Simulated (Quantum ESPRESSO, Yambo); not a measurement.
# CsI (Pm-3m): Bethe-Salpeter spectra with Yambo, part 2 of 3

Wanted: excitons and ε₂ of CsI (Pm-3m), with cost.

Quantum ESPRESSO 7.5 and Yambo 5.3.0; PBE and many-body steps on it, plane waves. Known limits of the many-body steps: not at the basis limit; no spin-orbit coupling in some runs; bindings not settled in the k mesh.

So far. Step 4 (Screening and self-energy, 4×4×4 mesh, 157 bands …): The gap on the mesh goes from 3.89 eV to 5.65 eV, a correction of +1.76 eV. Step 5 (Empty states on the mesh, 4×4×4 mesh, 70 bands): On this mesh the gap is 3.640 eV.

## 7. Excitons

Optical absorption needs the electron-hole interaction, solved here in a basis of vertical transitions on the mesh.

This step: Bethe-Salpeter equation on PBE with a scissors shift with spin-orbit coupling, plane waves, norm-conserving pseudopotentials.

bse3.in reads:

```
optics
bss
bse
em1s
dipoles
rim_cut
RandQpts= 1000000
RandGvec= 1 RL
Chimod= "HARTREE"
BSKmod= "SEX"
BSEmod= "resonant"
BSSmod= "d"
BSENGexx= 20 Ry
BSENGBlk= 4 Ry
% BSEQptR
 1 | 1 |
%
% BSEBands
 23 | 32 |
%
% BEnRange
 0 | 8 | eV
%
% BDmRange
 0.1 | 0.1 | eV
%
BEnSteps= 161
% BLongDir
 1 | 0 | 0 |
%
% BndsRnXs
 11 | 70 |
%
NGsBlkXs= 4 Ry
% LongDrXs
 1 | 1 | 1 |
%
% KfnQP_E
 1.777 | 1.0 | 1.0 |
%
WRbsWF
FFTGvecs= 34 Ry
```

Started as:

```bash
> OMP_NUM_THREADS=2 mpirun -n 2 yambo -F bse3.in -J bse3 -C bse3 > bse3.log
```

The log of the run:

```text
 Yambo, version 5.3.0

 [02] CORE Variables Setup
 =========================

  [... cell, symmetries and grids as in the set-up ...]

  [02.05] Energies & Occupations
  ==============================

  [X] === General ===
  [X] Electronic Temperature                        :  0.000000  0.000000 [eV K]
  [X] Bosonic    Temperature                        :  0.000000  0.000000 [eV K]
  [X] Finite Temperature mode                       : no
  [X] El. density                                   :  0.27300E+24 [cm-3]
  [X] Fermi Level                                   :  4.390608 [eV]

  [X] === Gaps and Widths ===
  [X] Conduction Band Min                           :  3.639504 [eV]
  [X] Valence Band Max                              :  0.000000 [eV]
  [X] Filled Bands                                  :  26
  [X] Empty Bands                                   :   27   70
  [X] Direct Gap                                    :  3.639504 [eV]
  [X] Direct Gap localized at k                     :  1
  [X] Indirect Gap                                  :  3.639504 [eV]
  [X] Indirect Gap between kpts                     :  1  1
  [X] Last valence band width                       :  1.314725 [eV]
  [X] 1st conduction band width                     :  2.991020 [eV]

 [03] Transferred momenta grid and indexing
 ==========================================

 [BZ sampling] Q-grid is User defined and/or read from the database

 IBZ Q-points                                      :  10
 BZ  Q-points                                      :   64

 K/Q-points units:
 rlu = crystal or reduced units; cc = cartesian coordinates; iku = interal k-units

 Q [ 1]         [rlu]:  0.000000  0.000000  0.000000
 Q [ 2]         [rlu]:  0.000000  0.000000  0.250000
 Q [ 3]         [rlu]:  0.000000  0.000000 -0.500000
 Q [ 4]         [rlu]:  0.000000  0.250000  0.250000
 Q [ 5]         [rlu]:  0.000000  0.250000 -0.500000
 Q [ 6]         [rlu]:  0.000000 -0.500000 -0.500000
 Q [ 7]         [rlu]:  0.250000  0.250000  0.250000
 Q [ 8]         [rlu]:  0.250000  0.250000 -0.500000
 Q [ 9]         [rlu]:  0.250000 -0.500000 -0.500000
 Q [10]         [rlu]: -0.500000 -0.500000 -0.500000

  [03.01] X + BSE indexes
  =======================

   [03.01.01] Sigma indexes
   ========================

 [04] Coloumb potential Random Integration (RIM)
 ===============================================

  [04.01] RIM initialization
  ==========================

  * Diagonal components only detected *

  8 x (sBL volume)        :  0.048244 [a.u.]
  sBZ random points       :  1000000
  Points outside the sBZ  :   7992674
  RL volume               :  0.385954 [a.u.]
  Integrated volume       :  0.386308 [a.u.]

  [04.02] RIM integrals
  =====================

  Gamma point sphere radius             :  0.066034 [a.u.]
  Points outside the sphere             :   799758
  [Int_sBZ(q=0) 1/q^2]*(Vol_sBZ)^(-1/3) =:  7.677921
                                 should be <:  7.795600

  Summary of Coulomb integrals for non-metallic bands |Q|[au] RIM/Bare

  Q [1] 0.100000E-4 0.984904 * Q [2] 0.182020 1.050352
  Q [4] 0.257415 1.048056 * Q [7] 0.315267 1.034451
  Q [3] 0.364040 1.019613 * Q [5] 0.407009 1.017752
  Q [8] 0.445856 1.015471 * Q [6] 0.514830 1.012155
  Q [9] 0.546059 1.010963 * Q [10] 0.630535 1.008585

 [05] External/Internal QP corrections
 =====================================

 [QP_apply] Action to be applied: USER defined scissor

  [05.01]  QP corrections report
  ==============================

  [K+QP] === General ===
  [K+QP] Electronic Temperature                     :  0.000000  0.000000 [eV K]
  [K+QP] Bosonic    Temperature                     :  0.000000  0.000000 [eV K]
  [K+QP] Finite Temperature mode                    : no
  [K+QP] El. density                                :  0.27300E+24 [cm-3]
  [K+QP] Fermi Level                                :  0.000000 [eV]

  [K+QP] === Gaps and Widths ===
  [K+QP] Conduction Band Min                        :  5.416504 [eV]
[...]
[K+QP] Direct Gap                                 :  5.416504 [eV]
  [K+QP] Direct Gap localized at k                  :  1
  [K+QP] Indirect Gap                               :  5.416504 [eV]
  [K+QP] Indirect Gap between kpts                  :  1  1
  [K+QP] Last valence band width                    :  1.314725 [eV]
  [K+QP] 1st conduction band width                  :  2.991020 [eV]

  [coarse-grid] Minimum Bare Gap        [ev]:  3.639504
  [coarse-grid] Minimum Gap Correction  [ev]:  1.777000

  Eqp @ K [ 1]
  -44.13614 -44.13614 -44.13614 -44.13614 -42.42430 -42.42430 -42.42343 -42.42343
  -42.42343 -42.42343 -20.59293 -20.59293 -10.88414 -10.88414  -8.45422  -8.45422
   -6.81645     -6.81645     -6.81645     -6.81645     -1.05863     -1.05863    -0.283662E-7 -0.273721E-7
  -0.228160E-7   0.00000      5.41650      5.41650      5.72315      5.72315      5.72315      5.72315
    9.29183   9.29183   9.29183   9.29183   9.37232   9.37232  11.78522  11.78522
   11.78522  11.78522  13.01819  13.01819  13.02188  13.02188  13.02188  13.02189
[...]
Eqp @ K [ 2]
[...]
Eqp @ K [ 3]
[...]
Eqp @ K [ 4]
[...]
Eqp @ K [ 5]
[...]
Eqp @ K [ 6]
[...]
Eqp @ K [ 7]
[...]
Eqp @ K [ 8]
[...]
Eqp @ K [ 9]
[...]
9.12675   9.12675   9.53053   9.53053   9.53053   9.53053  11.36787  11.36787
   11.36787  11.36787  12.34482  12.34482  13.93431  13.93432  14.94626  14.94626
   14.94627  14.94627  14.98894  14.98895  15.40067  15.40067  15.40067  15.40067

 [06] Dipoles
 ============

  [06.01] Setup: observables and procedures
  =========================================

  [WARNING] [x,Vnl] slows the Dipoles computation. To neglect it rename the ns.kb_pp file

  [WARNING] [r,Vnl^pseudo] included in position and velocity dipoles.

  [WARNING] In case H contains other non local terms, these are neglected

 [07] Static Dielectric Matrix
 =============================

 [WR./bse3//ndb.em1s]------------------------------------------------------------
  Brillouin Zone Q/K grids (IBZ/BZ)                :   10   64   10   64
  RL vectors                                       :  2205 [WF]
  Coulomb cutoff potential                         : none
  Electronic Temperature                           :  0.000000 [K]
  Bosonic    Temperature                           :  0.000000 [K]
  Static diel. fun.  energies                      : Perdew, Burke & Ernzerhof(X)+Perdew, Burke & Ernzerhof(C)
  wavefunctions                                    : Perdew, Burke & Ernzerhof(X)+Perdew, Burke & Ernzerhof(C)
  Global Gauge                                     : length
  X matrix size                                    :   93
  X band range                                     :   11   70
  X e/h energy range                               : -1.000000 -1.000000 [eV]
  X Time ordering                                  : T
  X Hxc Kernel                                     : HARTREE
  X Drude frequency                                :  0.000000  0.000000
  X poles                                          :  100.0000 [o/o]
  RL vectors in the sum                            :  2205
  [r,Vnl] included                                 : yes
  Field direction                                  :  0.577350E-5  0.577350E-5  0.577350E-5
  BZ energy Double Grid                            : no
  BZ energy DbGd points                            : 0
  BZ Q point size factor                           : -1.000000
  X Optical Averaged directions                    : none

 [08] Bethe Salpeter Equation driver
 ===================================

  [08.01] Bethe Salpeter Equation @q1
  ===================================

   [08.01.01] Transition pre-analysis @q1
   ======================================

   [08.01.02] Transition Groups build-up @q1
   =========================================

   [BSK] Transition groups (total):  20
   [BSK] Size (resonant):  1536
   [BSK]         (total):  1536
   [BSK] N. of matrices :  1

   [08.01.03] Loading Dipoles @q1
   ==============================

   [08.01.04] Independent Particles properties @q1
   ===============================================

   ==========================================================

   [BSE] Exchange components :  1021
   [BSE] Correlation components :    93   365

    [08.01.05.01] Screened interaction header I/O
    =============================================

    [08.01.05.02] Main kernel loop
    ==============================

    [08.01.05.03] Wave-Function Phases
    ==================================

    [BSE] WF phases found       :  14.87500 [o/o]

   [08.01.06] BSE solver(s) @q1
   ============================

   [08.01.07] Diago Solver @q1
   ===========================

 [11] Game Over & Game summary
```

On 2 MPI ranks of Arm Neoverse V1, shared host.

Numbers from this step:

```yaml
transitions_in_the_window: 1536
direct_gap_of_the_transition_levels: 5.417 eV
lowest_state: 4.719 eV
first_strong_exciton_over_a_fiftieth_of_the_strongest_listed: 4.741 eV
binding_of_the_lowest_state_below_the_direct_gap: 0.6978 eV
coulomb_term_of_one_mesh_cell: 0.7170 eV
```

The binding is 0.97 times the screened Coulomb term of one mesh cell (0.72 eV), so it is not shown settled.

The lowest state lies at 4.719 eV, 0.698 eV under the direct gap.

Lines within 3 meV are set at the lowest of them, and the highest group, which the list may cut short, is left out. Lines of the exciton spectrum (strongest = 100):

```csv
position (eV),lines merged,"strength, relative"
4.719,5,0.0
4.741,3,100
4.981,1,0.0
4.990,3,11
5.010,2,0.0
5.015,3,0.0
5.030,3,49
5.040,1,0.0
```

The ε₂ has structure finer than the step of the table below, so its rows give means over 0.2 eV, whole bins alone (the curve runs from 0 to 8 eV). Peaks (eV: height): BSE 4.75: 3.82, 5.65: 7.44, 5.95: 5.20, 6.85: 3.63, 7.25: 3.03; no electron-hole interaction 6.60: 4.63, 7.00: 6.11, 7.30: 6.61, 7.95: 5.28.

Field along x; broadening 0.1 eV; transition window only. Limits: finite bands, cutoff and mesh; exciton not shown settled in the k mesh. Table of ε₂ by photon energy; means over each step:

```csv
photon energy (eV),BSE,no electron-hole interaction
0.2,0.0101,0.00667
0.4,0.0109,0.00707
0.6,0.0118,0.00752
0.8,0.0128,0.00800
1.0,0.0139,0.00854
1.2,0.0151,0.00913
1.4,0.0166,0.00978
1.6,0.0183,0.0105
1.8,0.0202,0.0113
2.0,0.0225,0.0123
2.2,0.0253,0.0133
2.4,0.0286,0.0145
2.6,0.0326,0.0159
2.8,0.0377,0.0175
3.0,0.0441,0.0193
3.2,0.0525,0.0215
3.4,0.0639,0.0241
3.6,0.0801,0.0273
3.8,0.105,0.0312
4.0,0.146,0.0362
4.2,0.228,0.0428
4.4,0.451,0.0518
4.6,1.62,0.0653
4.8,2.97,0.0882
5.0,2.41,0.138
5.2,1.63,0.324
5.4,2.54,0.993
5.6,6.48,0.681
5.8,4.76,0.662
6.0,4.47,0.625
6.2,2.73,1.09
6.4,2.57,1.43
6.6,2.74,3.97
6.8,3.05,3.27
7.0,2.49,5.25
7.2,2.63,5.19
7.4,2.09,4.55
7.6,1.12,3.35
7.8,1.25,3.17
```

## 8. Empty states on the mesh, 6×6×6 mesh, 70 bands

This step: Quantum ESPRESSO 7.5; DFT, PBE with spin-orbit coupling, plane waves, norm-conserving pseudopotentials.

pw.in reads:

```
&control
  calculation = 'nscf'
  prefix = 'x'
  outdir = 'o'
  pseudo_dir = 'pseudo'
/
&system
  ibrav = 0
  nat = 2
  ntyp = 2
  ecutwfc = 76.0
  nbnd = 70
  force_symmorphic = .true.
  noncolin = .true.
  lspinorb = .true.
/
&electrons
  conv_thr = 1e-9
  electron_maxstep = 80
  diago_full_acc = .true.
  diago_thr_init = 5e-6
/
ATOMIC_SPECIES
  Cs 132.91 Cs.upf
  I 126.9 I.upf
CELL_PARAMETERS angstrom
  4.5667000000 0.0000000000 0.0000000000
  0.0000000000 4.5667000000 0.0000000000
  0.0000000000 0.0000000000 4.5667000000
ATOMIC_POSITIONS crystal
  Cs 0.0000000000 0.0000000000 0.0000000000
  I 0.5000000000 0.5000000000 0.5000000000
K_POINTS automatic
  6 6 6 0 0 0
```

Started as:

```bash
> OMP_NUM_THREADS=1 mpirun -n 4 pw.x -nk 4 -in pw.in > pw.out
```

The log of the run:

```text
[banner, memory and clock lines left out]
Program PWSCF v.7.5 starts

     Atomic positions and unit cell read from directory:
     o/x.save/

     Message from routine setup:
     using ibrav=0 with symmetry is DISCOURAGED, use correct ibrav instead

     G-vector sticks info

     bravais-lattice index     =            0
     lattice parameter (alat)  =       8.6298  a.u.
     unit-cell volume          =     642.6937 (a.u.)^3
     number of atoms/cell      =            2
     number of atomic types    =            2
     number of electrons       =        26.00
[...]
k = 0.0000 0.0000 0.1667 (  7172 PWs)   bands (ev):

[...]
20.5352  20.5352  20.7475  20.7475  21.9699  21.9717

          k = 0.0000 0.0000 0.3333 (  7140 PWs)   bands (ev):

[...]
15.9277  15.9277  17.3863  17.3863  17.7536  17.7536  17.7824  17.7824
    18.8313  18.8313  19.8700  19.8700  19.8931  19.8931  20.3173  20.3173
    21.3640  21.3640  21.6680  21.6680  21.7070  21.7071

          k = 0.0000 0.0000-0.5000 (  7224 PWs)   bands (ev):

     [... further k-points ...]

     highest occupied, lowest unoccupied level (ev):     4.3906    8.0301

     XML data file, pseudopotentials, collected wavefunctions
```

Elapsed: 68 s, on 4 MPI ranks; peak memory 0.63 GiB.

Numbers from this step:

```yaml
gap: 3.640 eV
k_of_the_valence_top: 0, 0, 0
k_of_the_conduction_bottom: 0, 0, 0
least_direct_gap: 3.640 eV
k_points_computed: 20
lowest_point_of_the_top_converged_band_above_the_valence_top: 16.51 eV
```

On this mesh the gap is 3.640 eV.

## 9. Conversion and set-up

This step: Yambo 5.3.0; conversion and set-up on PBE with spin-orbit coupling, plane waves, norm-conserving pseudopotentials.

Started as:

```bash
> (cd o/x.save; p2y > p2y.log; mv SAVE ../..); yambo > setup.log
```

The log of the run:

```text
 Yambo, version 5.3.0

 [02] CORE Variables Setup
 =========================

  [02.01] Unit cells
  ==================

  Cell kind             :  CUB
  Atoms in the cell     :  Cs  I
  number of Cs atoms    :  1
  number of I  atoms    :  1

  List of atomic masses
  Mass of Cs    :  132.9100
  Mass of I     :  126.9000

  List of atomic coordinates    : [cc]
  Cs1       :  0.000000  0.000000  0.000000  order 1
  I1       :  4.314906  4.314906  4.314906  order 2

  Alat factors          :  8.629812  8.629812  8.629812 [a.u.]
  Direct lattice volume :  642.6937 [a.u.]
[...]
K/Q-points units:
 rlu = crystal or reduced units; cc = cartesian coordinates; iku = interal k-units

 Q [ 1]         [rlu]:  0.000000  0.000000  0.000000
 Q [ 2]         [rlu]:  0.000000  0.000000  0.166667
 Q [ 3]         [rlu]:  0.000000  0.000000  0.333333
[...]
Q [ 8]         [rlu]:  0.000000  0.333333  0.333333
 Q [ 9]         [rlu]:  0.000000  0.333333 -0.500000
 Q [10]         [rlu]:  0.000000 -0.500000 -0.500000
     [... 8 further rows ...]
 Q [19]         [rlu]:  0.333333 -0.500000 -0.500000
 Q [20]         [rlu]: -0.500000 -0.500000 -0.500000

  [03.01] X indexes
  =================

   [03.01.01] Sigma indexes
   ========================

 [06] Game Over & Game summary
```

## 10. k mesh (6×6×6)

This step: Bethe-Salpeter equation on PBE with a scissors shift with spin-orbit coupling, plane waves, norm-conserving pseudopotentials.

bse5.in, as its differences from bse3.in of step 7:

```diff
@@ -18,3 +18,3 @@
 % BSEBands
- 23 | 32 |
+ 23 | 30 |
 %
```

Started as:

```bash
> OMP_NUM_THREADS=2 mpirun -n 2 yambo -F bse5.in -J bse5 -C bse5 > bse5.log
```

The log of the run:

```text
 Yambo, version 5.3.0

 [02] CORE Variables Setup
 =========================

  [... cell, symmetries and grids as in the set-up ...]

  [02.05] Energies & Occupations
  ==============================

  [X] === General ===
  [X] Electronic Temperature                        :  0.000000  0.000000 [eV K]
  [X] Bosonic    Temperature                        :  0.000000  0.000000 [eV K]
  [X] Finite Temperature mode                       : no
  [X] El. density                                   :  0.27300E+24 [cm-3]
  [X] Fermi Level                                   :  4.390608 [eV]

  [X] === Gaps and Widths ===
  [X] Conduction Band Min                           :  3.639504 [eV]
  [X] Valence Band Max                              :  0.000000 [eV]
  [X] Filled Bands                                  :  26
  [X] Empty Bands                                   :   27   70
  [X] Direct Gap                                    :  3.639504 [eV]
  [X] Direct Gap localized at k                     :  1
  [X] Indirect Gap                                  :  3.639504 [eV]
  [X] Indirect Gap between kpts                     :  1  1
  [X] Last valence band width                       :  1.314725 [eV]
  [X] 1st conduction band width                     :  2.991020 [eV]

 [03] Transferred momenta grid and indexing
 ==========================================

 [BZ sampling] Q-grid is User defined and/or read from the database

 IBZ Q-points                                      :  20
 BZ  Q-points                                      :  216

 K/Q-points units:
 rlu = crystal or reduced units; cc = cartesian coordinates; iku = interal k-units

 Q [ 1]         [rlu]:  0.000000  0.000000  0.000000
 Q [ 2]         [rlu]:  0.000000  0.000000  0.166667
[...]
X matrix size                                    :   93
  X band range                                     :   11   70
  X e/h energy range                               : -1.000000 -1.000000 [eV]
  X Time ordering                                  : T
  X Hxc Kernel                                     : HARTREE
  X Drude frequency                                :  0.000000  0.000000
  X poles                                          :  100.0000 [o/o]
  RL vectors in the sum                            :  2205
  [r,Vnl] included                                 : yes
  Field direction                                  :  0.577350E-5  0.577350E-5  0.577350E-5
  BZ energy Double Grid                            : no
  BZ energy DbGd points                            : 0
  BZ Q point size factor                           : -1.000000
  X Optical Averaged directions                    : none

 [08] Bethe Salpeter Equation driver
 ===================================

  [08.01] Bethe Salpeter Equation @q1
  ===================================

   [08.01.01] Transition pre-analysis @q1
   ======================================

   [08.01.02] Transition Groups build-up @q1
   =========================================

   [BSK] Transition groups (total):   40
   [BSK] Size (resonant):   3456
   [BSK]         (total):   3456
   [BSK] N. of matrices :  1

   [08.01.03] Loading Dipoles @q1
   ==============================

   [08.01.04] Independent Particles properties @q1
   ===============================================

   ==========================================================

   [BSE] Exchange components :  1021
   [BSE] Correlation components :    93   365

    [08.01.05.01] Screened interaction header I/O
    =============================================

    [08.01.05.02] Main kernel loop
    ==============================

    [08.01.05.03] Wave-Function Phases
    ==================================

    [BSE] WF phases found       :  23.85417 [o/o]

   [08.01.06] BSE solver(s) @q1
   ============================

   [08.01.07] Diago Solver @q1
   ===========================

 [11] Game Over & Game summary
```

Numbers from this step:

- transitions in the window: 3456
- direct gap of the transition levels: 5.417 eV
- lowest state: 4.932 eV
- first strong exciton (over a fiftieth of the strongest listed): 4.944 eV
- binding of the lowest state below the direct gap: 0.4850 eV
- Coulomb term of one mesh cell: 0.4859 eV

The binding is 1.00 times the screened Coulomb term of one mesh cell (0.49 eV), so it is not shown settled.

The lowest state lies at 4.932 eV, 0.485 eV under the direct gap.

The window of bands is narrower than in the first exciton run, so this row is not like for like with it.

The program warns that the window of bands cuts a degenerate level, which breaks the symmetry of states and spectrum.

(Continued in part 3 of 3.)

[Paths, hosts, dates, memory and timing lines, banners, echoed tables and standing remarks are left out of the program output.]

[Logs are printed without paths, hosts, clocks, repeated set-up lines and the standing remarks that a program may print on its own settings, such as how far it seeks lower states.]

[Runs of the session that timed out or met a known fault of the program may be left out.]

[Hosts, paths, dates, database ids (printed as entryN), source tags and the programs' standing remarks are cut or masked in the printed files.]
